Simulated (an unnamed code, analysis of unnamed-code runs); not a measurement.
**Where V_N puts its levels in the gap of BN (F-43m)**

Aim: at which Fermi levels does V_N in BN (F-43m) change its charge? The model is a cell of 216 host atoms with 1 N taken out.

Calculated with the unnamed code; place-levels on LDA runs: charge-transition levels and formation energies with image-charge correction and potential alignment at the atomic sites.

## 1. Set-up

The cell holds 215 atoms: 108 B and 107 N. Cell: a = 10.742 Å, b = 10.742 Å, c = 10.742 Å, α = 90.0°, β = 90.0°, γ = 90.0°. It derives from BN (space group F-43m). Nearest the centre at fractional (0.417, 0.417, 0.583): B115 at 1.55 Å, B107 at 1.55 Å, B106 at 1.55 Å, B112 at 1.55 Å, N117 at 2.53 Å, N118 at 2.53 Å, N47 at 2.53 Å, N94 at 2.53 Å.

The host's dielectric constants go in as inputs: 4.61 for the electrons alone, 6.79 with the ions, computed on the host (DFPT, PBEsol, on the LDA cell), and a cell off the functional's own equilibrium shifts the ionic part.

The cell's shortest repeat is 10.7 Å.

## 2. The runs of each charge state

Levels follow from differences of total energies between charge states, each relaxed by itself.

Random displacements of about 0.05 Å break the site symmetry at the start, so that the relaxation can reach a distorted minimum if there is one. Forces are taken at the zone centre alone. The cell holds 1 electron fewer than the neutral one, with a uniform background that keeps it neutral on the whole.

The sampling was tested on the host first: at the k-points planned (1x1x1 Gamma-centred) its energy lies 0.003 eV an atom from the dense-mesh value, under the bound of 0.02 eV set for this test; that bounds the host's error, not the defect's.

One state's input; the others differ in charge, spin, start and seed, and in occupations where the table says so.

qp1.relax_smeared/input.yaml

```yaml
crystal:
  lattice:
    - [3.58056139, 0.0, 0.0]
    - [0.0, 0.0, -3.58056139]
    - [0.0, 3.58056139, 0.0]
  atoms:
    - { symbol: B, position: [0.0, 0.0, 0.0] }
    - { symbol: B, position: [0.0, 0.5, 0.5] }
    - { symbol: B, position: [0.5, 0.0, 0.5] }
    - { symbol: B, position: [0.5, 0.5, 0.0] }
    - { symbol: "N", position: [0.25, 0.25, 0.75] }
    - { symbol: "N", position: [0.25, 0.75, 0.25] }
    - { symbol: "N", position: [0.75, 0.25, 0.25] }
    - { symbol: "N", position: [0.75, 0.75, 0.75] }
  supercell: [3, 3, 3]
  defects: [{ vacancy: 108 }]
total_charge: 1
basis:
  ecutwfc: 420
  xc_grid: 2
hamiltonian:
  xc: lda
kpoints:
  mp_grid: { grid: [1, 1, 1] }
scf:
  occupations: { method: fermi_dirac, width: 0.01 }
  max_iter: 80
output:
  forces: true
  charged_corrections: { epsilon: 4.61, static_epsilon: 6.79 }
relax:
  f_tol: 0.01
  max_steps: 80
  random_displacement: { amplitude: 0.05, seed: 7965 }
checkpoint:
  write: "../qp1.relax_smeared.run"
  compress: false
  write_wavefunctions: true
  write_every: 100000
```

On the command line:

```console
> dft run input.yaml --threads 12 --pin off --max-ram 56524MiB --backend cuda --events-out ev --progress --plain --runs-dir out
```

The run of this state that the levels use, under LDA:

qp1.point/input.yaml

```yaml
crystal:
  checkpoint: "../qp1.relax_smeared.run"
  host: checkpoint
total_charge: 1
basis:
  ecutwfc: 420
  xc_grid: 2
hamiltonian:
  xc: lda
kpoints:
  mp_grid: { grid: [1, 1, 1] }
scf:
  occupations: { method: fermi_dirac, width: 0.01 }
  max_iter: 80
output:
  forces: true
  eigenvalues: true
  charged_corrections:
    epsilon: 4.61
    static_epsilon: 6.79
    defect_position: [0.416667, 0.416667, 0.583333]
  eigenstates: { localisation: true }
  populations: true
  band_densities: [{ bands: [v1, v1] }, { bands: [c1, c1] }]
  write_density: true
  write_potential: true
  volumetric_format: npy
checkpoint:
  write: "../qp1.point.run"
  compress: false
  write_wavefunctions: false
  write_every: 100000
```

Relaxations under LDA at the zone centre alone; times on 1 × NVIDIA GB200 with 12 threads of Arm Neoverse V2, shared host:

```csv
charge,moment (μB),occupations,outcome,steps,largest displacement against the far atoms (Å),time
+1,0,fermi-dirac,converged,6,0.09,6.3 s
+2,1,fermi-dirac,converged,12,0.09,16 s
```

Single points under LDA at the zone centre alone; times on 1 × NVIDIA GB200 with 12 threads of Arm Neoverse V2, shared host:

```csv
charge,moment (μB),occupations,outcome,time
+1,0,fermi-dirac,converged,2.7 s
+2,1,fermi-dirac,converged,7.5 s
```

Distances (Å) from the ideal centre to the nearest atoms after relaxation with LDA:

```csv
charge,moment (μB),1.,2.,3.,4.,5.,6.
+1,0,B 1.64,B 1.64,B 1.64,B 1.64,N 2.51,N 2.51
+2,1,B 1.64,B 1.64,B 1.64,B 1.64,N 2.51,N 2.51
```

## 3. place-levels, LDA

A charged cell interacts with its images and the background, and its potential has another zero than the host's. place-levels removes the first by a point-charge model, screened by the static dielectric constant since the ions have relaxed around the charge, and the second by comparing potentials at atoms far from the defect.

The host is a run of the defect-free crystal in the same cutoffs, grids and k-points, so that basis and sampling errors cancel in part in the differences. The host is run in a cell of 8 atoms on a matching mesh. Its band edges are searched through the zone by a band path, so the gap is smaller than, or equal to, that on the mesh. Chemical potentials are energies per atom of N (N2 molecule), run with the same functional and cutoff.

levels.point.yaml

```yaml
host:
  run: host.point.run
states: [qp1.point.run, qp2_M1.point.run]
geometry_from:
  qp1.point.run: qp1.relax_smeared.run
  qp2_M1.point.run: qp2_M1.relax_smeared.run
chemical_potentials:
  "N":
    energy: -373.57575
    dataset: "<sha256 of the dataset>"
epsilon: 4.61
static_epsilon: 6.79
vertical:
  - { from: qp1.point.run, to: qp1.point_neutral.run }
  - { from: qp2_M1.point.run, to: qp2_M1.point_neutral.run }
```

On the command line:

```console
> dft place-levels levels.point.yaml -- --threads 12 --pin off --max-ram 56524MiB --backend cuda --max-vram 157GiB
```

Numbers of over 12 decimals in the logs are rounded to 6 here.

Output:

```text
[... repeated set-up lines and file paths are left out, and long positions are rounded to six places ...]
(+2/+1) 0.014 eV beneath the valence edge (-0.587 eV without the band-filling correction), in the valence band
formation energy of charge +2: +4.544 eV with the Fermi level at the valence edge
formation energy of charge +1: +4.531 eV with the Fermi level at the valence edge
vertical +1 to 0: no energy, since no alignment is typed
  the change from vertical[0].from (qp1.point.run) to vertical[0].to (qp1.point_neutral.run): by its potential at epsilon 4.61 it stands at 0.416 0.417 0.583, with an rms radius of about 5.7 Å (3.3 3.3 3.3 Å across the planes of the cell's vectors); [...]
vertical +2 to 0: no energy, since no alignment is typed
  the change from vertical[1].from (qp2_M1.point.run) to vertical[1].to (qp2_M1.point_neutral.run): by its potential at epsilon 4.61 it stands at 0.412 0.422 0.578, with an rms radius of about 6.8 Å (3.9 3.9 4.0 Å across the planes of the cell's vectors); [...]
  edges by lda, gap 4.388 eV; the host is sampled to repeats of 10.74 Å
  the defect's cells are sampled to repeats of 10.74 Å, like sampling
  charge +2: -56502.1306 eV with its correction of +0.631 eV, at epsilon 6.79, aligned at sites: -0.2444 eV, mean over 93 atomic sites at or beyond 5.37 Å from the defect at [0.4167, 0.4167, 0.5833], with +0.000000 for the charge's moments and without [...]
  states[1] (qp2_M1.point.run): levels filled in part (TS 0.006 eV): its energy is of no whole electron's
  charge +1: -56491.3210 eV with its correction of +0.164 eV, at epsilon 6.79, aligned at sites: -0.1161 eV, mean over 93 atomic sites at or beyond 5.37 Å from the defect at [0.4167, 0.4167, 0.5833], with +0.000000 for the charge's moments and without [...]
  of states[1] (qp2_M1.point.run): it parts from the run at its places by a charge that spreads by about 4 Å along one vector (1.9 Å or more is wide), by its potential at epsilon 4.61, taken for that of held ions (one typed too small widens it), where the [...]
  of states[0] (qp1.point.run): it parts from the run at its places by a charge that spreads by about 3.3 Å along one vector (1.9 Å or more is wide), by its potential at epsilon 4.61, taken for that of held ions (one typed too small widens it), where the cell [...]
  of vertical[0].from (qp1.point.run): its only k-point is the zone centre, where a defect's energies can be off by tenths of an eV or more: see "From the zone centre to a mesh" in the quickstart; [...]
  vertical[0].to (qp1.point_neutral.run): levels filled in part (TS 0.021 eV): its energy is of no whole electron's
  of vertical[0].to (qp1.point_neutral.run): its only k-point is the zone centre, where a defect's energies can be off by tenths of an eV or more: see "From the zone centre to a mesh" in the quickstart; stability_check_not_made
  vertical[1].from (qp2_M1.point.run): levels filled in part (TS 0.006 eV): its energy is of no whole electron's
  of vertical[1].from (qp2_M1.point.run): its only k-point is the zone centre, where a defect's energies can be off by tenths of an eV or more: see "From the zone centre to a mesh" in the quickstart; [...]
```

The job ended after 0.63 s (12 threads of Arm Neoverse V2, shared host).

Levels between the charges placed, in eV above the valence top:

```csv
,gap (eV),(+2/+1)
LDA,4.39,-0.01
```

Corrections by state:

```csv
charge,moment (μB),image terms and alignment (eV),band filling (eV),ε used,"over the lowest of its charge, as the program ranks them, band filling apart (eV)"
+2,1.0,0.631,-0.573,6.79,0.000
+1,0.0,0.164,-,6.79,0.000
```

The charged structures listed were also run neutral, and place-levels reads from each pair, by the potential or the spins, how wide the charge is by which they differ; that can be the carrier of either run.

```csv
charge,rms radius (Å),spread where it is widest against the cell (Å),wide from (Å),reading
+2,6.8,3.95,1.86,wide
+1,5.7,3.28,1.86,wide
```

The neutral runs of these pairs need not share the spin of the lowest neutral state, and very wide values only mean spread over the cell.

From the program's caveats on the states, each cut to its opening words:

- charge +2 (1 μB): it parts from the run at its places by a charge that spreads by about 4 Å along one vector (1.9 Å or more is wide), by its potential at epsilon 4.61, taken for [...]
- charge +2 (1 μB), +1: its only k-point is the zone centre, where a defect's energies can be off by tenths of an eV or more
- charge +2 (1 μB): a band-filling correction moves a carrier to the host's band edge, which changes its energy by -0.573 eV
- charge +1: it parts from the run at its places by a charge that spreads by about 3.3 Å along one vector (1.9 Å or more is wide), by its potential at epsilon 4.61, taken [...]

The host's formation energy from the elements is -1.560 eV per atom; it sets how far the chemical potentials can move.

Formation energies (eV), B-rich (Δμ(B) = 0.00 eV, Δμ(N) = -3.12 eV):

```csv
charge,Fermi level at the valence top,at the conduction bottom
+2,1.43,10.20
+1,1.41,5.80
```

Formation energies (eV), N-rich (Δμ(N) = 0.00 eV, Δμ(B) = -3.12 eV):

```csv
charge,Fermi level at the valence top,at the conduction bottom
+2,4.54,13.32
+1,4.53,8.92
```

## 4. Summary of results

| Item | Value |
| --- | --- |
| gap of the host | 4.39 eV (LDA) |
| level (plus 2/plus 1) | 0.01 eV below the valence top (-0.59 eV above the valence top without the band-filling term) |
| lowest of the charges placed, just above the valence top (0.02 eV) | +1 |
| lowest of the charges placed, just below the conduction bottom (0.02 eV) | +1 |
| lowest formation energy at mid-gap of the charges run, B-rich | 3.61 eV |
| lowest formation energy at mid-gap of the charges run, N-rich | 6.72 eV |

In words: Of the charges placed (+1 and +2), +1 is the lowest from 0.02 eV above the valence top to 0.02 eV below the conduction bottom, a gap of 4.39 eV. Charges below +1 were not placed, so these runs say nothing of levels that involve them. States placed: +2 at 1 μB; +1 at 0 μB. Other spin states or structures, where not listed, weren't placed. The program finds carriers beyond a band edge of the host and adds a band-filling term at charge +2 (-0.57 eV); steps to such a charge show no bound level, and a defect level inside a band would be read the same way. Limits: LDA makes the gap too small and tends to spread out bound carriers; where a gas molecule sets a chemical potential or the host's formation energy, its binding is uncorrected.

[Logs are printed without paths, hosts, clocks, repeated set-up lines and the standing remarks that a program may print on its own settings, such as how far it seeks lower states.]

[Hosts, paths, dates, database ids (printed as entryN), source tags and the programs' standing remarks are cut or masked in the printed files.]

[Where a table of states has a column of steps, it counts the stored structures, which are thinned; the runs took as many ionic steps or more.]

[A defect's name tells the site on which it was built; relaxed atoms can leave that site.]

[For some hosts the program warned that the k-mesh of the response run may be too coarse for force constants and the static dielectric constant; such warnings are not shown here.]
